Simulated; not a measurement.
## PdS2 (layers cut from the bulk crystal): band gap by G0W0 on PBEsol

Aim: the quasiparticle gap of PdS2 (layers cut from the bulk crystal), starting from PBEsol.

Main program and level: unnamed code; PBEsol, then G0W0 on it, plane waves, PAW.

## 1. Set-up

The cell holds 6 atoms: 4 S and 2 Pd. Its edges and angles: a = 5.460 Å, b = 5.541 Å, c = 29.500 Å, α = 90.0°, β = 90.0°, γ = 90.0°. It derives from PdS2. Vacuum lies along c.

The start is a generated structure, not a measured one. The default PAW set here is soft_2. Its files were made with PBE. The Coulomb interaction is cut off across the vacuum.

## 2. Relaxing the structure

Gaps follow bond lengths, so the structure is brought to rest first.

This step: DFT, PBEsol-D3(BJ), plane waves, PAW.

Input file input.yaml:

```yaml
crystal:
  lattice:
    - [5.46, 0.0, 0.0]
    - [0.0, 5.541, 0.0]
    - [0.0, 0.0, 29.5]
  atoms:
    - { symbol: S, position: [0.393, 0.888, 0.4808533869] }
    - { symbol: S, position: [0.107, 0.388, 0.4808533869] }
    - { symbol: Pd, position: [0.5, 0.5, 0.5] }
    - { symbol: Pd, position: [0.0, 0.0, 0.5] }
    - { symbol: S, position: [0.607, 0.112, 0.5191466131] }
    - { symbol: S, position: [0.893, 0.612, 0.5191466131] }
  periodic: [true, true, false]
kpoints:
  mp_grid: { grid: [4, 4, 1] }
hamiltonian:
  xc: pbesol
  dispersion: d3bj
scf:
  occupations: { method: fermi_dirac, width: 0.02 }
relax:
  f_tol: 0.01
  max_steps: 100
  cell: {}
```

Command:

```sh
dft run input.yaml --threads 4 --pin off --max-ram 17510MiB --backend cpu --events-out ev --progress --plain --runs-dir out
```

Numbers of over 12 decimals in the logs are rounded to 6 here.

Log:

```text
Engine: dft, aarch64-unknown-linux-gnu
Pseudopotentials: kind: paw
Pseudopotential: S, paw, valence charge 6, recommended cutoff 420 eV (normal), S.paw
Pseudopotential: Pd, paw, valence charge 18, recommended cutoff 420 eV (normal), Pd.paw
Functional definition: PBEsol
  exchange = pbesol_x
  correlation = pbesol_c
Crystal: 6 atoms, lattice volume = 892.489 Å³
Basis set: ecut = 420 eV, 17419 PW (Γ), exchange–correlation on 80×80×400 points (8 copies of the dense FFT grid, shifted against one another)
Bands: 36, of which v1, the nominal top of the filled ones, is band 30 counted from 1 (29 counted from 0)
Symmetry: 4 space group operations
Space group: P21/c (ITA 14), of the structure as read, at distance tolerance 9.6e-5 Å
k-points: 9 of 16
Non-local potential: S, projectors of the file, l = 0: 2, l = 1: 2, l = 2: 2
Non-local potential: Pd, projectors of the file, l = 0: 2, l = 1: 2, l = 2: 2, l = 3: 1
PAW form: soft (Blöchl's): semilocal exchange-correlation on the pseudo side does not see the compensation charge
PAW frozen core: S, regenerated for the run's functional, and the local potential with it (the file was generated under x = pbe(κ = 0.804, μ = 0.219515), c = pbe(β = 0.066725))
PAW frozen core: Pd, regenerated for the run's functional, and the local potential with it (the file was generated under x = pbe(κ = 0.804, μ = 0.219515), c = pbe(β = 0.066725))
PAW one-centre angular grid: S, 110 points (default); XC on 64 Gauss nodes
PAW one-centre angular grid: Pd, 590 points (default); XC on 64 Gauss nodes
Initial density: superposition of atomic densities (neutral atoms: chi_scale 0, normalization atom), corrected by the library's trained network
Initial wavefunctions: pseudopotential atomic-orbital guess
Functional: x = pbesol(κ = 0.804, μ = 0.123457), c = pbesol(β = 0.046)
SCF iter   1: F=—  HF=-17355.371138 eV  |F-HF|=—  |Δ(HF+E_count)|=         —  Δρ=2.53e-3  dr2=4.40e-2  ethr=1.77e-3  ⟨swp⟩=18.2  Hψ=2546  notcnv=0
preconditioner: auto → Resta (q_TF=auto, 1.740 Å⁻¹)  ε∞=2.0  [insulator: Δε(μ)=0.896 eV  Ē_g=8.324 eV  σ=0.020 eV  W_gap=1.00  n_scr=96 (ndim 8)  ℏωp=8.2 eV  f_vac=0.831  D(μ)=0.00/eV (n_scr^D=0)  ε∞_Penn≈2.0  vacuum switching on, ρ_ref=5.0e-3 e/Å³]
SCF iter   2: F=—  HF=-17355.367843 eV  |F-HF|=—  |Δ(HF+E_count)|=   3.30e-3  Δρ=1.42e-3  dr2=2.04e-2  ethr=7.33e-5  ⟨swp⟩=3.8  Hψ=903  notcnv=0  defer=16
SCF iter   3: F=—  HF=-17355.365362 eV  |F-HF|=—  |Δ(HF+E_count)|=   2.48e-3  Δρ=7.61e-4  dr2=3.91e-3  ethr=3.41e-5  ⟨swp⟩=3.3  Hψ=688  notcnv=0  defer=16
SCF iter   4: F=—  HF=-17355.365482 eV  |F-HF|=—  |Δ(HF+E_count)|=   1.21e-4  Δρ=3.52e-4  dr2=8.04e-4  ethr=6.52e-6  ⟨swp⟩=2.3  Hψ=502  notcnv=0  defer=16
SCF iter   5: F=—  HF=-17355.365597 eV  |F-HF|=—  |Δ(HF+E_count)|=   1.15e-4  Δρ=5.83e-5  dr2=1.85e-5  ethr=1.34e-6  ⟨swp⟩=3.2  Hψ=688  notcnv=0  defer=16
SCF iter   6: F=—  HF=-17355.365455 eV  |F-HF|=—  |Δ(HF+E_count)|=   1.42e-4  Δρ=1.53e-5  dr2=2.17e-6  ethr=3.09e-8  ⟨swp⟩=2.8  Hψ=657  notcnv=0  defer=16
SCF iter   7: F=-17355.365456 eV  HF=-17355.365456 eV  |F-HF|=7.36e-8  |Δ(HF+E_count)|=   1.23e-6  Δρ=1.53e-6  dr2=2.38e-8  ethr=1.67e-10  ⟨swp⟩=5.6  Hψ=2001  notcnv=0
SCF 1 converged in 7 iterations: F = -17355.365456 eV  dr2 = 2.38e-8
  greatest PAW one-centre occupation: 0.999 electrons in one spin orbital (limit 2), on the Pd atom at site 3 (counted from 0), in its partial waves of l = 0
relax step   1: F+E_penalty+E_count = -17355.36545611 eV  Δ(F+E_penalty+E_count) = +0.000e0 eV  max|allowed force component| = 6.192e-1 eV/Å  Δτ_max = 0.0000 Å  P = -0.105 N/m  Ω = 892.489 Å³  fix = [c, alpha, beta]  reactions: c -0.000 N/m; alpha +0.000 N/m/rad  (7 SCF iters, dr2 threshold 1.00e-7 eV, accepted)
[...]
relax step   2: F+E_penalty+E_count = -17355.44694765 eV  Δ(F+E_penalty+E_count) = -8.149e-2 eV  max|allowed force component| = 1.536e-1 eV/Å  Δτ_max = 0.0514 Å  P = -0.261 N/m  Ω = 879.003 Å³  energy of the carried Pulay correction = +3.436e-4 eV  fix = [c, alpha, beta]  reactions: c -0.000 N/m; alpha -0.000 N/m/rad  (6 SCF iters, dr2 threshold 6.00e-7 eV, accepted)
[...]
relax step   3: F+E_penalty+E_count = -17355.46016985 eV  Δ(F+E_penalty+E_count) = -1.322e-2 eV  max|allowed force component| = 3.928e-2 eV/Å  Δτ_max = 0.0376 Å  P = -0.098 N/m  Ω = 865.934 Å³  energy of the carried Pulay correction = +6.815e-4 eV  fix = [c, alpha, beta]  reactions: c -0.000 N/m; alpha +0.000 N/m/rad  (6 SCF iters, dr2 threshold 6.00e-7 eV, accepted)
[...]
relax step   4: F+E_penalty+E_count = -17355.46048996 eV  Δ(F+E_penalty+E_count) = -3.201e-4 eV  max|allowed force component| = 6.954e-3 eV/Å  Δτ_max = 0.0026 Å  P = -0.008 N/m  Ω = 865.315 Å³  energy of the carried Pulay correction = +6.977e-4 eV  fix = [c, alpha, beta]  reactions: c -0.000 N/m; alpha -0.000 N/m/rad  (5 SCF iters, dr2 threshold 9.64e-8 eV, accepted)
[...]
relax step   5: F+E_penalty+E_count = -17355.45981215 eV  Δ(F+E_penalty+E_count) = +6.778e-4 eV  max|allowed force component| = 7.016e-3 eV/Å  Δτ_max = 0.0000 Å  P = -0.008 N/m  Ω = 865.315 Å³  fix = [c, alpha, beta]  reactions: c -0.000 N/m; alpha -0.000 N/m/rad  stress off target by 1.96e-2 N/m on what of the cell is left free  SCF on the basis re-selected at this cell (its energy is not comparable with the rows above)  (6 SCF iters)
basis re-selected at this cell: Δ(F+E_penalty+E_count) = +6.778e-4 eV, ΔP = +0.001 N/m vs the last step (what re-selecting the basis moved, of the pressure what is left beyond the Pulay correction that the steps carried, after the strain that the cell walked since its last selection, with what the two solves' SCF thresholds leave and, on support functions, any second-order correction that the steps lacked; it is no measure of the basis error at this ecutwfc). The dense FFT grid was sized anew with the basis: this SCF ran on 36×40×200 points, the steps before it on 40×40×200, so part of this shift can come from that change (see relax.cell in the input reference). [rest of the remark cut]
SCF converged after 6 iterations
Free energy (F): -17355.459812 eV
Harris-Foulkes:  -17355.459812 eV  (|F-HF|=1.46e-10)
Internal energy: -17355.459812 eV  (E = F + TS)
E sigma→0 (E₀):  -17355.459812 eV
Fermi energy:    -4.889200 eV
--- Per-component energies (eV) ---
  E_band       = -1490.876197
  E_kinetic    = 1455.647982
  E_local      = -79355.675419  (includes V_loc(G=0)·N_el)
  E_nonlocal   = 552.468229
  E_hartree    = 38653.374430
  E_xc         = -718.959105
  E_vxc        = -770.533034  (∫ρ·V_xc dr)
  E_paw        = -9706.349066  (= ΣΔE_a)
  E_vpaw       = -679.533299  (= ΣTr[D̂ρ^β])
  E_aug_tail   = 0.000397  (compensation charges beyond the density's cutoff)
  E_ewald      = 31764.034413
  E_disp       = -0.854519  (pairwise vdW)
  E_core_change = 0.852845  (= ΣΔE_core)
  E_smearing   = -0.000000  (= −TS)
  E_closure    = -0.000000  (closes the sum)
  Σ components = -17355.459812   (vs F -17355.459812, Δ=0.00e0)
--- Forces (eV/Å), atoms counted from 1 ---
  atom   1  S      0.00701578    -0.00007096     0.00551483
  atom   2  S     -0.00701578    -0.00007096     0.00551483
  atom   3  Pd     0.00000000     0.00000000     0.00000000
  atom   4  Pd     0.00000000     0.00000000     0.00000000
  atom   5  S     -0.00701578     0.00007096    -0.00551483
  atom   6  S      0.00701578     0.00007096    -0.00551483
  max |Σ_I F_I| component: 0.00e0 eV/Å
--- 2D stress c σ (N/m, compression-positive) ---
       -0.019556      -0.000000      -0.000000
       -0.000000       0.004419       0.000000
       -0.000000       0.000000      -0.000000
  P = ½ c Tr σ = -0.0076 N/m
--- Relaxed structure (4 steps of the walk, 4 accepted, 1 SCFs on fresh bases) ---
  F+E_penalty+E_count = -17355.45981215 eV   max|allowed force component| = 7.016e-3 eV/Å   (the final SCF, on the basis selected at the relaxed cell)
  cell:  # Å, volume = 865.3155 Å³
    - [5.358973, 0, 0]
    - [0, 5.473573, 0]
    - [0, 0, 29.5]
  atoms:
    - { symbol: S, position: [0.396071, 0.888280, 0.478009] }
    - { symbol: S, position: [0.103929, 0.388280, 0.478009] }
    - { symbol: Pd, position: [0.5, 0.5, 0.5] }
    - { symbol: Pd, position: [0, 0, 0.5] }
    - { symbol: S, position: [0.603929, 0.111720, 0.521991] }
    - { symbol: S, position: [0.896071, 0.611720, 0.521991] }
```

The job ended after 25 s (4 threads of Arm Neoverse V1, shared host; peak memory 1.3 GiB; 96 s of CPU time).

The steps of the relaxation:

```
step  energy less that of the first step (eV)  largest force component (eV/Å)  volume (Å³)
   1                                   0.0000                          0.6192       892.49
   2                                  -0.0815                          0.1536       879.00
   3                                  -0.0947                          0.0393       865.93
   4                                  -0.0950                          0.0070       865.32
  5*                                  -0.0944                          0.0070       865.32
```

Relaxation steps marked * repeat the geometry before them on a plane-wave basis chosen anew for their cell, so energy and pressure can jump there.

Forces are held to the 4 operations that the run works with; a distortion that breaks them can't arise in this run.

```
cell as run  before  after  change
      a (Å)   5.460  5.359  -1.9 %
      b (Å)   5.541  5.474  -1.2 %
```

The atoms that moved most (Å, along periodic axes as changes of fractional coordinates times the final cell, across vacuum about the mean position):

```
atom      dx      dy      dz  length
  S2  -0.016   0.002  -0.084   0.086
  S1   0.016   0.002  -0.084   0.086
  S6   0.016  -0.002   0.084   0.086
  S5  -0.016  -0.002   0.084   0.086
```

The relaxed structure:

```xyz
6
Lattice="5.3590 0.0000 0.0000 0.0000 5.4736 0.0000 0.0000 0.0000 29.5000" Properties=species:S:1:pos:R:3
S     2.1225    4.8621   14.1013
S     0.5570    2.1253   14.1013
Pd    2.6795    2.7368   14.7500
Pd    0.0000    0.0000   14.7500
S     3.2364    0.6115   15.3987
S     4.8020    3.3483   15.3987
```

## 3. Bands along the symmetry lines

The cheap functional maps the bands first; the places of the edges decide which points the dearer methods must see.

This step: DFT, PBEsol, plane waves, PAW.

The cell differs from the one that the last finished run ended in (c 29.500 → 25.800 Å).

Input file input.yaml:

```yaml
crystal:
  lattice:
    - [5.3589725891, 0.0, 0.0]
    - [0.0, 5.4735729387, 0.0]
    - [0.0, 0.0, 25.8]
  atoms:
    - { symbol: S, position: [0.396071187, 0.8882803099, 0.4748556201] }
    - { symbol: S, position: [0.103928813, 0.3882803099, 0.4748556201] }
    - { symbol: Pd, position: [0.5, 0.5, 0.5] }
    - { symbol: Pd, position: [0.0, 0.0, 0.5] }
    - { symbol: S, position: [0.603928813, 0.1117196901, 0.5251443799] }
    - { symbol: S, position: [0.896071187, 0.6117196901, 0.5251443799] }
  periodic: [true, true, false]
kpoints:
  mp_grid: { grid: [4, 4, 1] }
  band_path:
    path: [[0, 0, 0], [0.5, 0, 0], [0.5, 0.5, 0], [0, 0.5, 0], [0, 0, 0]]
    npoints: 10
hamiltonian:
  xc: pbesol
scf:
  occupations: { method: fermi_dirac, width: 0.02 }
  n_extra_bands: 6
output:
  eigenvalues: true
  forces: true
  stress: true
  write_density: true
  write_potential: true
  elf: true
  volumetric_format: npy
```

Log:

```text
[...]
Crystal: 6 atoms, lattice volume = 756.784 Å³
Basis set: ecut = 420 eV, 14725 PW (Γ), exchange–correlation on 72×80×360 points (8 copies of the dense FFT grid, shifted against one another)
Bands: 36, of which v1, the nominal top of the filled ones, is band 30 counted from 1 (29 counted from 0)
Symmetry: 4 space group operations
[...]
k-points: 9 of 16
[...]
SCF iter   1: F=—  HF=-17354.609732 eV  |F-HF|=—  |Δ(HF+E_count)|=         —  Δρ=2.57e-3  dr2=3.92e-2  ethr=1.77e-3  ⟨swp⟩=17.1  Hψ=2531  notcnv=0
[...]
SCF iter   7: F=-17354.605292 eV  HF=-17354.605292 eV  |F-HF|=5.52e-9  |Δ(HF+E_count)|=   7.35e-9  Δρ=3.43e-6  dr2=7.82e-8  ethr=1.67e-10  ⟨swp⟩=24.7  Hψ=4309  notcnv=0
SCF 1 converged in 7 iterations: F = -17354.605292 eV  dr2 = 7.82e-8
[...]
NSCF: frozen V_eff on 41 k-points
SCF converged after 7 iterations
Free energy (F): -17354.605292 eV
[...]
Internal energy: -17354.605292 eV  (E = F + TS)
E sigma→0 (E₀):  -17354.605292 eV
Fermi energy:    -4.889393 eV
[...]
--- Forces (eV/Å), atoms counted from 1 ---
  atom   1  S      0.00773587     0.00151391    -0.00720118
  atom   2  S     -0.00773587     0.00151391    -0.00720118
  atom   3  Pd     0.00000000     0.00000000     0.00000000
  atom   4  Pd     0.00000000    -0.00000000     0.00000000
  atom   5  S     -0.00773587    -0.00151391     0.00720118
  atom   6  S      0.00773587    -0.00151391     0.00720118
  max |Σ_I F_I| component: 0.00e0 eV/Å
--- 2D stress c σ (N/m, compression-positive) ---
        0.486081       0.000000       0.000000
        0.000000       0.505791       0.000000
        0.000000       0.000000       0.000000
  P = ½ c Tr σ = 0.4959 N/m
--- Band table (eV; the first three rows and the last of 9) ---
  k-point 0: bands = [... 26 lower, -7.1378, -6.4944, -6.4349, -5.5899, -3.3842, -3.1912, -2.9456, -2.2420, ... 2 higher]
  k-point 1: bands = [... 26 lower, -7.1560, -6.6857, -6.4097, -5.6740, -3.5812, -3.5283, -3.0397, -2.3238, ... 2 higher]
  k-point 2: bands = [... 26 lower, -6.8970, -6.8970, -5.8844, -5.8844, -3.6737, -3.6737, -2.9617, -2.9617, ... 2 higher]
  k-point 8: bands = [... 26 lower, -6.9536, -6.9536, -6.5175, -6.5175, -4.1958, -4.1958, -2.1052, -2.1052, ... 2 higher]
```

Elapsed: 15 s, on 4 threads; peak memory 1.2 GiB.

Numbers from this step:

| Quantity | Value |
| --- | --- |
| filled bands | 30 |
| gap | 1.388 eV |
| valence top at | k = (0.300, 0.000, 0.000) |
| conduction bottom at | S |
| least direct gap | 1.704 eV |
| cell height | 25.8 Å |
| thickness between outer atoms | 1.297 Å |
| ionisation potential (top face) | 5.583 eV |
| electron affinity (top face) | 4.196 eV |

The gap is indirect, with the least direct gap 0.32 eV higher.

Electronic bands along the path, in eV, zero at the top of the highest nominally filled band:

```
  point  band 27  band 28  band 29  band 30  band 31  band 32  band 33  band 34
      Γ    -1.55    -0.91    -0.85    -0.01     2.20     2.39     2.64     3.34
halfway    -1.64    -1.14    -0.78    -0.01     1.86     2.27     2.77     2.97
      X    -1.50    -1.50    -0.18    -0.18     1.72     1.72     3.14     3.14
halfway    -1.48    -1.48    -0.49    -0.49     1.70     1.70     3.19     3.19
      S    -1.37    -1.37    -0.93    -0.93     1.39     1.39     3.48     3.48
halfway    -1.16    -1.16    -0.67    -0.67     1.54     1.54     3.08     3.08
      Y    -1.31    -1.31    -0.30    -0.30     1.91     1.91     2.62     2.62
halfway    -1.57    -1.10    -0.83    -0.09     2.00     2.06     2.54     3.26
      Γ    -1.55    -0.91    -0.85    -0.01     2.20     2.39     2.64     3.34
```

Electrostatic potential energy in the ca plane at fractional y = 0.000, with atoms of Pd within 0.2 Å of it. With pseudopotentials it is smooth inside the atoms' cores, unlike the true potential.

Values in eV, 8 rows by 16 columns, each cell a mean:
```
  0   0   0   0   0   0   0 -10 -34 -17  -1   0   0   0   0   0
  0   0   0   0   0   0   0  -2 -13  -8  -1   0   0   0   0   0
  0   0   0   0   0   0   0  -2 -13 -23  -2   0   0   0   0   0
  0   0   0   0   0   0   0  -8 -18 -24  -2   0   0   0   0   0
  0   0   0   0   0   0  -1 -22 -22  -6  -1   0   0   0   0   0
  0   0   0   0   0   0  -1 -14 -13  -2   0   0   0   0   0   0
  0   0   0   0   0   0  -1  -5 -20  -6   0   0   0   0   0   0
  0   0   0   0   0   0   0 -12 -35 -19  -1   0   0   0   0   0
```
Columns run along c (16.0 Å, from fractional 0.18 to 0.80 of the cell; values clipped at the 3rd and 97th percentile), rows up along a (5.4 Å). Atoms in or near the plane, at fractional coordinates: Pd at (0.50, 0.00).

ELF in the ca plane at fractional y = 0.000, with atoms of Pd within 0.2 Å of it. It is the smooth field of the valence electrons, not physical close to the nuclei.

Ten even steps from '0' (0.00) to '9' (0.93), each cell a mean:
```
00000000000000000012355455321000000000000000
00000000000000000012234443211000000000000000
00000000000000000000122234432100000000000000
00000000000000000000013578876310000000000000
00000000000000000001114678998741000000000000
00000000000000001345556777999852100000000000
00000000000000014689888888999852100000000000
00000000000000025799988876777531000000000000
00000000000000014799987753332100000000000000
00000000000000002478988741000000000000000000
00000000000000000135665421100000000000000000
00000000000000000012222333210000000000000000
00000000000000000001235555321000000000000000
00000000000000000012355345321000000000000000
```
Columns run along c (16.0 Å, from fractional 0.18 to 0.80 of the cell), rows up along a (5.4 Å). Atoms in or near the plane, at fractional coordinates: Pd at (0.50, 0.00).

(Continued in part 2 of 2.)

[Paths, hosts, dates, memory and timing lines, banners, echoed tables and standing remarks are left out of the program output.]

[Logs are printed without paths, hosts, clocks, repeated set-up lines and the standing remarks that a program may print on its own settings, such as how far it seeks lower states.]

[Runs of the session that timed out or met a known fault of the program may be left out.]

[Cells called generated may have been cut or substituted from an entry of the Crystallography Open Database or the Materials Project.]

[Hosts, paths, dates, database ids (printed as entryN), source tags and the programs' standing remarks are cut or masked in the printed files.]
